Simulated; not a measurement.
## The gap of GaCuSe2 (I-42d): a ladder of methods and an error budget

The study climbs from cheap functionals to G0W0 on GaCuSe2 (I-42d) and then asks what each convergence step is worth.

Method: density functionals, hybrids, G0W0, plane waves, PAW.

**Experimental background.**

- Gap 1.7 eV: thermal gap from Hall coefficient in intrinsic region, perpendicular to c; temperature-dependent Hall effect; bulk crystal (n-type Bridgman-grown single crystal) (“Growth and anisotropy of transport properties of CuGaSe2 single crystals”, 2018, pmc:6251020).

- Gap 1.72 eV: thermal gap from intrinsic conductivity perpendicular to c, 380-530 K; temperature-dependent electrical conductivity; bulk crystal (n-type Bridgman-grown single crystal) (“Growth and anisotropy of transport properties of CuGaSe2 single crystals”, 2018, pmc:6251020).

Report form: the programs' logs are mostly left out.

In doubt: one-shot GW on d or f shells is unsure (steps 10, 11, 12, 13, 14), so the values of those runs are not to be relied on; masses and optical values from hybrid runs of this build are listed as unsure (step 13), which bears on the screening that GW takes from such a start.

### Step 1. The starting structure

The structure is tetragonal, space group I-42d (No. 122). Conventional cell: a = 5.619 Å, b = 5.619 Å, c = 11.026 Å, α = 90.00°, β = 90.00°, γ = 90.00°. Nearest to Ga lie 4 Se at 2.42 Å. Nearest to Cu lie 4 Se at 2.42 Å. Nearest to Se lie 2 Ga at 2.42 Å and 2 Cu at 2.42 Å. Farther neighbours and most contacts between anions are not listed.

The cell and positions come from the Crystallography Open Database and are kept as given unless a step says otherwise.

### Step 2. PBE bands

The cheap functional maps the bands first; the places of the edges decide which points the dearer methods must see.

This step: DFT, PBE, plane waves, PAW; PAW set soft_1.

Input file input.yaml:

```yaml
crystal:
  lattice:
    - [-2.80955, 2.80955, 5.513]
    - [2.80955, -2.80955, 5.513]
    - [2.80955, 2.80955, -5.513]
  atoms:
    - { symbol: Ga, position: [0.5, 0.5, 0.0] }
    - { symbol: Ga, position: [0.25, 0.75, 0.5] }
    - { symbol: Cu, position: [0.0, 0.0, 0.0] }
    - { symbol: Cu, position: [0.75, 0.25, 0.5] }
    - { symbol: Se, position: [0.375, 0.37562, 0.50062] }
    - { symbol: Se, position: [0.62438, 0.125, 0.99938] }
    - { symbol: Se, position: [0.875, 0.87438, 0.49938] }
    - { symbol: Se, position: [0.12562, 0.625, 0.00062] }
kpoints:
  mp_grid: { grid: [6, 6, 6] }
  band_path:
    path:
      - [[0.0, 0.0, 0.0], [0.0, 0.0, 0.5], [0.25, 0.25, 0.25], [0.0, 0.5, 0.0], [0.0, 0.0, 0.0], [0.5, 0.5, -0.5], [0.31492883, 0.68507117, -0.31492883]]
      - [[-0.31492883, 0.31492883, 0.31492883], [0.0, 0.0, 0.0]]
      - [[0.0, 0.0, 0.5], [-0.12985765, 0.12985765, 0.5]]
      - [[0.5, 0.5, -0.12985765], [0.5, 0.5, -0.5]]
    npoints: 10
hamiltonian:
  xc: pbe
  pseudopotentials: { kind: paw, paw: { folder: soft_1 } }
scf:
  occupations: { method: fermi_dirac, width: 0.02 }
  n_extra_bands: 6
output:
  eigenvalues: true
  forces: true
  stress: true
```

Command:

```
> dft run input.yaml --threads 24 --pin off --max-ram 110592MiB --backend cuda --events-out ev --progress --plain --runs-dir out --devices 1 --max-vram 157GiB
```

Elapsed: 2.2 s, on 1 × NVIDIA GB200 with 24 threads of Arm Neoverse V2, shared host; peak memory 1.1 GiB; 4.6 s of CPU time.

This step gave:

```
pressure             : 2.849 GPa
filled bands         : 64
gap                  : 0.2338 eV
valence top at       : Γ
conduction bottom at : Γ
least direct gap     : 0.2338 eV
```

The gap is direct, at Γ.

The electronic bands at the labelled points (eV, zero at the top of the highest nominally filled band):

```csv
point,band 61,band 62,band 63,band 64,band 65,band 66,band 67,band 68
Γ,-1.53,-0.13,-0.13,0.00,0.23,1.91,2.28,3.99
halfway,-1.29,-1.24,-0.63,-0.28,1.70,2.23,3.21,3.59
X,-0.82,-0.82,-0.50,-0.50,1.19,1.19,3.32,3.32
halfway,-0.83,-0.83,-0.60,-0.60,1.40,1.40,3.21,3.21
P,-0.85,-0.85,-0.68,-0.68,1.63,1.63,3.05,3.05
halfway,-1.12,-1.07,-0.76,-0.74,1.74,2.17,3.17,3.81
N,-1.34,-1.22,-1.10,-0.55,2.20,2.59,3.23,4.14
halfway,-1.43,-1.06,-0.61,-0.24,1.60,2.56,2.84,3.34
Γ,-1.53,-0.13,-0.13,0.00,0.23,1.91,2.28,3.99
halfway,-1.46,-0.89,-0.52,-0.52,1.64,2.01,2.44,2.84
M,-1.23,-1.23,-0.91,-0.91,1.88,1.88,1.96,1.96
halfway,-1.28,-1.08,-0.94,-0.78,1.85,2.13,2.20,2.46
S,-1.41,-1.19,-0.74,-0.56,1.98,2.41,2.52,3.46
jump to S0,-1.41,-1.19,-0.74,-0.56,1.98,2.41,2.52,3.46
halfway,-1.42,-1.09,-0.69,-0.42,1.89,2.78,3.09,3.27
Γ,-1.53,-0.13,-0.13,0.00,0.23,1.91,2.28,3.99
jump to X,-0.82,-0.82,-0.50,-0.50,1.19,1.19,3.32,3.32
halfway,-0.83,-0.83,-0.56,-0.56,1.27,1.27,3.49,3.49
R,-0.85,-0.85,-0.69,-0.69,1.47,1.47,3.84,3.84
jump to G,-0.85,-0.85,-0.69,-0.69,1.47,1.47,3.84,3.84
halfway,-1.00,-1.00,-0.93,-0.93,2.01,2.01,2.59,2.59
M,-1.23,-1.23,-0.91,-0.91,1.88,1.88,1.96,1.96
```

### Step 3. LDA

A second semilocal functional shows how much of the gap hangs on that choice alone.

This step: DFT, LDA, plane waves, PAW; PAW set soft_1.

input.yaml, the sections that differ from step 2:

```yaml
kpoints:
  mp_grid: { grid: [6, 6, 6] }
  band_path:
    path:
      - [0.0, 0.0, 0.0]
      - [0.0, 0.0, 0.5]
      - [0.25, 0.25, 0.25]
      - [0.0, 0.5, 0.0]
      - [0.5, 0.5, -0.5]
      - [0.31492883, 0.68507117, -0.31492883]
      - [-0.31492883, 0.31492883, 0.31492883]
      - [-0.12985765, 0.12985765, 0.5]
    npoints: 1
hamiltonian:
  xc: lda
  pseudopotentials: { kind: paw, paw: { folder: soft_1 }, xc_functional: pbe }
scf:
  occupations: { method: fixed }
  n_extra_bands: 6
# crystal, output: as in step 2
```

The job ended after 2.2 s (1 × NVIDIA GB200 with 24 threads; peak memory 1 GiB; 3.7 s of CPU time).

Numbers from this step:

```yaml
pressure: -2.983 GPa
gap: 0.07925 eV
valence_top_at: Γ
conduction_bottom_at: Γ
least_direct_gap: 0.07925 eV
```

The gap stands −0.15 eV against PBE.

### Step 4. PBE+SOC

Spin-orbit coupling can split or shift the edges; a non-collinear run measures by how much.

This step: DFT, PBE with spin-orbit coupling, plane waves, PAW; PAW set soft_1.

input.yaml, as its differences from that of step 3:

```diff
@@ -28,7 +28,10 @@
 hamiltonian:
-  xc: lda
-  pseudopotentials: { kind: paw, paw: { folder: soft_1 }, xc_functional: pbe }
+  xc: pbe
+  pseudopotentials: { kind: paw_fr, paw: { folder: soft_1 } }
 scf:
-  occupations: { method: fixed }
-  n_extra_bands: 6
+  occupations: { method: fermi_dirac, width: 0.02 }
+  n_extra_bands: 12
+magnetization:
+  noncollinear: true
+  spin_orbit: true
 output:
```

It took 2.9 s on 1 × NVIDIA GB200 with 24 threads; peak memory 1.6 GiB; 16 s of CPU time.

Numbers from this step:

* pressure: 2.859 GPa
* gap: 0.2018 eV
* valence top at: Γ
* conduction bottom at: Γ
* least direct gap: 0.2018 eV

The gap stands −0.03 eV against PBE.

### Step 5. r2SCAN

The meta-GGA depends on the orbitals through the kinetic-energy density, which usually opens the gap somewhat.

This step: DFT, r2SCAN, plane waves, PAW; PAW set soft_1.

input.yaml, as its differences from that of step 4:

```diff
@@ -28,10 +28,7 @@
 hamiltonian:
-  xc: pbe
-  pseudopotentials: { kind: paw_fr, paw: { folder: soft_1 } }
+  xc: r2scan
+  pseudopotentials: { kind: paw, paw: { folder: soft_1 } }
 scf:
-  occupations: { method: fermi_dirac, width: 0.02 }
-  n_extra_bands: 12
-magnetization:
-  noncollinear: true
-  spin_orbit: true
+  occupations: { method: fixed }
+  n_extra_bands: 6
 output:
```

It took 2.6 s on 1 × NVIDIA GB200 with 24 threads; peak memory 1.3 GiB; 5.8 s of CPU time.

This step gave:

```
pressure             : 0.3141 GPa
gap                  : 0.6336 eV
valence top at       : Γ
conduction bottom at : Γ
least direct gap     : 0.6336 eV
```

The gap stands +0.40 eV against PBE.

### Step 6. HSE06

HSE06 mixes in a quarter of exact exchange at short range. Exchange couples all pairs of k points, which makes a full band path dear, so levels are read on the mesh and at chosen points.

This step: DFT, HSE06, plane waves, PAW; PAW set soft_1.

input.yaml, as its differences from that of step 5:

```diff
@@ -15,3 +15,3 @@
 kpoints:
-  mp_grid: { grid: [6, 6, 6] }
+  mp_grid: { grid: [4, 4, 4] }
   band_path:
@@ -28,3 +28,3 @@
 hamiltonian:
-  xc: r2scan
+  xc: hse06
   pseudopotentials: { kind: paw, paw: { folder: soft_1 } }
@@ -35,3 +35 @@
   eigenvalues: true
-  forces: true
-  stress: true
```

The job ended after 9.7 s (1 × NVIDIA GB200 with 24 threads; peak memory 1.9 GiB; 1.8 min of CPU time).

This step gave:

```yaml
gap: 1.430 eV
valence_top_at: Γ
conduction_bottom_at: Γ
least_direct_gap: 1.430 eV
```

The gap stands +1.20 eV against PBE.

### Step 7. PBE0

PBE0 differs from HSE06 by long-range exchange, so the pair shows what that tail is worth.

This step: DFT, PBE0, plane waves, PAW; PAW set soft_1.

input.yaml, as its differences from that of step 6:

```diff
@@ -28,3 +28,3 @@
 hamiltonian:
-  xc: hse06
+  xc: pbe0
   pseudopotentials: { kind: paw, paw: { folder: soft_1 } }
```

It took 10 s on 1 × NVIDIA GB200 with 24 threads; peak memory 1.9 GiB; 1.8 min of CPU time.

This step gave:

| Item | Value |
| --- | --- |
| gap | 2.050 eV |
| valence top at | Γ |
| conduction bottom at | Γ |
| least direct gap | 2.050 eV |

The gap stands +1.82 eV against PBE.

### Step 8. DDH-PBE0

Here the share of exact exchange is set once to one over ε∞ of the semilocal ground state, the screening that GW applies at long range.

This step: DFT, dielectric-dependent PBE0 (fraction 1/eps_inf of PBE), plane waves, PAW; PAW set soft_1.

input.yaml, as its differences from that of step 7:

```diff
@@ -14,2 +14,3 @@
     - { symbol: Se, position: [0.12562, 0.625, 0.00062] }
+  host: atoms
 kpoints:
@@ -28,3 +29,6 @@
 hamiltonian:
-  xc: pbe0
+  xc:
+    exchange: pbe
+    correlation: pbe
+    exx: { coeff: inverse_dielectric }
   pseudopotentials: { kind: paw, paw: { folder: soft_1 } }
```

Elapsed: 31 s, on 1 × NVIDIA GB200 with 24 threads; peak memory 15 GiB; 6.7 min of CPU time.

This step gave:

- gap: 0.8278 eV
- valence top at: Γ
- conduction bottom at: Γ
- least direct gap: 0.8278 eV
- exact-exchange fraction: 0.08613

The gap stands +0.59 eV against PBE; the share of exchange is 0.086, one over an ε∞ of 11.6.

### Step 9. Dielectric tensor

The response to a uniform field gives ε∞, a yardstick for the screening that GW builds on its mesh.

This step: dielectric response by perturbation theory, PBE, plane waves, PAW; PAW set soft_1.

Input file input.yaml:

```yaml
crystal:
  lattice:
    - [-2.80955, 2.80955, 5.513]
    - [2.80955, -2.80955, 5.513]
    - [2.80955, 2.80955, -5.513]
  atoms:
    - { symbol: Ga, position: [0.5, 0.5, 0.0] }
    - { symbol: Ga, position: [0.25, 0.75, 0.5] }
    - { symbol: Cu, position: [0.0, 0.0, 0.0] }
    - { symbol: Cu, position: [0.75, 0.25, 0.5] }
    - { symbol: Se, position: [0.375, 0.37562, 0.50062] }
    - { symbol: Se, position: [0.62438, 0.125, 0.99938] }
    - { symbol: Se, position: [0.875, 0.87438, 0.49938] }
    - { symbol: Se, position: [0.12562, 0.625, 0.00062] }
kpoints:
  mp_grid: { grid: [6, 6, 6] }
hamiltonian:
  xc: pbe
  pseudopotentials: { kind: paw, paw: { folder: soft_1 } }
scf:
  occupations: { method: fixed }
dielectric: {}
```

Elapsed: 27 s, on 1 × NVIDIA GB200 with 24 threads; peak memory 15 GiB; 6.4 min of CPU time.

This step gave:

- stated error of ε∞: 7.3

One over ε∞ averages 0.09, well under the quarter of exact exchange in PBE0, which by this rule of thumb may open the gap too far, though a start with so narrow a gap overstates ε∞.

High-frequency dielectric tensor:

```
11.25  0.00  0.00
 0.00 11.25  0.00
 0.00  0.00 11.03
```

### Step 10. G0W0, 4×4×4 mesh, 156 empty bands, screening to 54 eV, PAW set soft_1 files

G0W0 replaces the xc potential by the self-energy, built once from these orbitals. Only a window of levels is corrected, while the sums run over the empty bands that the input names. This step takes PAW set soft_1 files.

This step: G0W0 on PBE, plane waves, PAW; PAW set soft_1.

input.yaml, as its differences from that of step 9:

```diff
@@ -15,3 +15,3 @@
 kpoints:
-  mp_grid: { grid: [6, 6, 6] }
+  mp_grid: { grid: [4, 4, 4] }
 hamiltonian:
@@ -21,2 +21,7 @@
   occupations: { method: fixed }
-dielectric: {}
+gw:
+  n_empty_bands: 156
+  ecut_chi: 54
+  qp_bands: [v2, c2]
+  qp_kpoints: band_edges
+  screening: { model: contour_deformation }
```

Run time: 5.7 s. Hardware: 1 × NVIDIA GB200 with 24 threads; peak memory 1.6 GiB.

Numbers from this step:

- bands summed: 220
- RPA ε∞ on this mesh (eigenvalues): 45.90, 45.90, 137.4
- plane waves in the screening matrix: 147
- G0W0 gap on the mesh: 1.066 eV
- k of the valence top: 0, 0, 0
- k of the conduction bottom: 0, 0, 0
- starting gap on the mesh: 0.2316 eV
- least direct G0W0 gap on the computed points: 1.066 eV

The gap on the mesh goes from 0.23 eV to 1.07 eV, a correction of +0.83 eV. The program marks an edge row as in doubt. Between the two edge states, bare exchange in place of the xc potential would open the gap by 8.64 eV, and correlation takes back 7.80 eV.

### Step 11. G0W0, 4×4×4 mesh, 443 empty bands, screening to 108 eV, PAW set soft_1 files

Another rung: the empty bands reach about as high as the screening cutoff, so the two stay in balance.

input.yaml, as its differences from that of step 10:

```diff
@@ -22,4 +22,4 @@
 gw:
-  n_empty_bands: 156
-  ecut_chi: 54
+  n_empty_bands: 443
+  ecut_chi: 108
   qp_bands: [v2, c2]
```

Elapsed: 15 s, on 1 × NVIDIA GB200 with 24 threads; peak memory 2.4 GiB; 42 s of CPU time.

Numbers from this step:

```
bands summed                                 : 507
RPA ε∞ on this mesh (eigenvalues)            : 45.69, 45.69, 136.1
plane waves in the screening matrix          : 445
G0W0 gap on the mesh                         : 0.7720 eV
k of the valence top                         : 0, 0, 0
k of the conduction bottom                   : 0, 0, 0
starting gap on the mesh                     : 0.2316 eV
least direct G0W0 gap on the computed points : 0.7720 eV
```

Against the run with 4×4×4 mesh, 156 empty bands, screening to 54 eV, PAW set soft_1 files, the gap moves by −0.29 eV.

### Step 12. G0W0, 4×4×4 mesh, 954 empty bands, screening to 180 eV, PAW set soft_1 files

input.yaml, as its differences from that of step 11:

```diff
@@ -22,4 +22,4 @@
 gw:
-  n_empty_bands: 443
-  ecut_chi: 108
+  n_empty_bands: 954
+  ecut_chi: 180.0
   qp_bands: [v2, c2]
```

Elapsed: 59 s, on 1 × NVIDIA GB200 with 24 threads; peak memory 4.7 GiB; 2.3 min of CPU time.

Numbers from this step:

```
bands summed                                 : 1018
RPA ε∞ on this mesh (eigenvalues)            : 45.69, 45.69, 136.1
plane waves in the screening matrix          : 977
q-points in the mesh                         : 64
G0W0 gap on the mesh                         : 0.6625 eV
k of the valence top                         : 0, 0, 0
k of the conduction bottom                   : 0, 0, 0
starting gap on the mesh                     : 0.2316 eV
Z at the valence top                         : 0.6652
Z at the conduction bottom                   : 0.7269
least direct G0W0 gap on the computed points : 0.6625 eV
```

Against the run with 4×4×4 mesh, 443 empty bands, screening to 108 eV, PAW set soft_1 files, the gap moves by −0.11 eV.

Limits: finite bands, cutoff and mesh; mesh may overstate the screening; d shell near the gap, gap tends to lie low; no spin-orbit coupling; coarse k mesh. v1 is the top filled band, c1 the lowest empty one. The levels before and after the correction (eV, zero at the valence-band top of each column):

```csv
,conduction bottom,valence top
Kohn-Sham,0.23,0.00
G0W0,0.66,0.00
```

```csv
,level,occupation,energy (eV)
Kohn-Sham,Γ v2,2,-0.128
Kohn-Sham,Γ v1,2,0.000
Kohn-Sham,Γ c1,0,0.232
Kohn-Sham,Γ c2,0,1.905
G0W0,Γ v2,2,-0.132
G0W0,Γ v1,2,0.000
G0W0,Γ c1,0,0.663
G0W0,Γ c2,0,2.180
```

The parts of the quasiparticle energy at the two band edges (eV; QP = start + Σx + Σc − Vxc):

```csv
run,edge,start,Σx,Σc,Vxc,Z,QP
220 bands,valence top,8.54,-31.69,4.60,-26.75,0.67,8.21
220 bands,conduction bottom,8.77,-11.19,-3.20,-14.89,0.73,9.27
507 bands,valence top,8.54,-31.69,4.64,-26.75,0.67,8.24
507 bands,conduction bottom,8.77,-11.19,-3.46,-14.89,0.73,9.01
1018 bands,valence top,8.54,-31.69,4.58,-26.75,0.67,8.18
1018 bands,conduction bottom,8.77,-11.19,-3.63,-14.89,0.73,8.84
```

### Step 13. G0W0@HSE06, 4×4×4 mesh, 443 empty bands, screening to 108 eV, PAW set soft_1 files

One-shot GW remembers its start. Another functional's orbitals and levels show by how much. Bands and cutoff differ from the step before, so it is read against an earlier run that matches them.

This step: G0W0 on HSE06, plane waves, PAW; PAW set soft_1.

input.yaml, as its differences from that of step 12:

```diff
@@ -17,3 +17,3 @@
 hamiltonian:
-  xc: pbe
+  xc: hse06
   pseudopotentials: { kind: paw, paw: { folder: soft_1 } }
@@ -22,4 +22,4 @@
 gw:
-  n_empty_bands: 954
-  ecut_chi: 180.0
+  n_empty_bands: 443
+  ecut_chi: 108
   qp_bands: [v2, c2]
```

It took 39 s on 1 × NVIDIA GB200 with 24 threads; peak memory 3.2 GiB; 2.1 min of CPU time.

This step gave:

```
bands summed                                 : 507
RPA ε∞ on this mesh (eigenvalues)            : 6.953, 6.953, 7.112
plane waves in the screening matrix          : 445
G0W0 gap on the mesh                         : 1.434 eV
k of the valence top                         : 0, 0, 0
k of the conduction bottom                   : 0, 0, 0
starting gap on the mesh                     : 1.430 eV
least direct G0W0 gap on the computed points : 1.434 eV
```

Against the run with 4×4×4 mesh, 443 empty bands, screening to 108 eV, PAW set soft_1 files on PBE, the gap moves by +0.66 eV, while the start moved by +1.20 eV.

### Step 14. G0W0@PBE, 4×4×4 mesh, 443 empty bands, screening to 108 eV, plasmon pole, PAW set soft_1 files

A plasmon pole stands in for the full frequency dependence of the screening; this run shows what that costs in accuracy.

This step: G0W0 on PBE, plane waves, PAW; PAW set soft_1.

input.yaml, as its differences from that of step 13:

```diff
@@ -17,3 +17,3 @@
 hamiltonian:
-  xc: hse06
+  xc: pbe
   pseudopotentials: { kind: paw, paw: { folder: soft_1 } }
@@ -26,2 +26,2 @@
   qp_kpoints: band_edges
-  screening: { model: contour_deformation }
+  screening: { model: godby_needs }
```

The job ended after 11 s (1 × NVIDIA GB200 with 24 threads; peak memory 3.2 GiB).

Numbers from this step:

| Item | Value |
| --- | --- |
| bands summed | 507 |
| plasmon-pole fit frequency | 31.84 eV |
| RPA ε∞ on this mesh (eigenvalues) | 45.69, 45.69, 136.1 |
| plane waves in the screening matrix | 445 |
| G0W0 gap on the mesh | 0.7907 eV |
| k of the valence top | 0, 0, 0 |
| k of the conduction bottom | 0, 0, 0 |
| starting gap on the mesh | 0.2316 eV |
| least direct G0W0 gap on the computed points | 0.7907 eV |

Against the run with 4×4×4 mesh, 443 empty bands, screening to 108 eV, PAW set soft_1 files, the gap moves by +0.019 eV.

[end of part 1 of 2]

[Paths, hosts, dates, memory and timing lines, banners, echoed tables and standing remarks are left out of the program output.]

[Logs are printed without paths, hosts, clocks, repeated set-up lines and the standing remarks that a program may print on its own settings, such as how far it seeks lower states.]

[Runs of the session that timed out or met a known fault of the program may be left out.]

[Cells called generated may have been cut or substituted from an entry of the Crystallography Open Database or the Materials Project.]

[Hosts, paths, dates, database ids (printed as entryN), source tags and the programs' standing remarks are cut or masked in the printed files.]
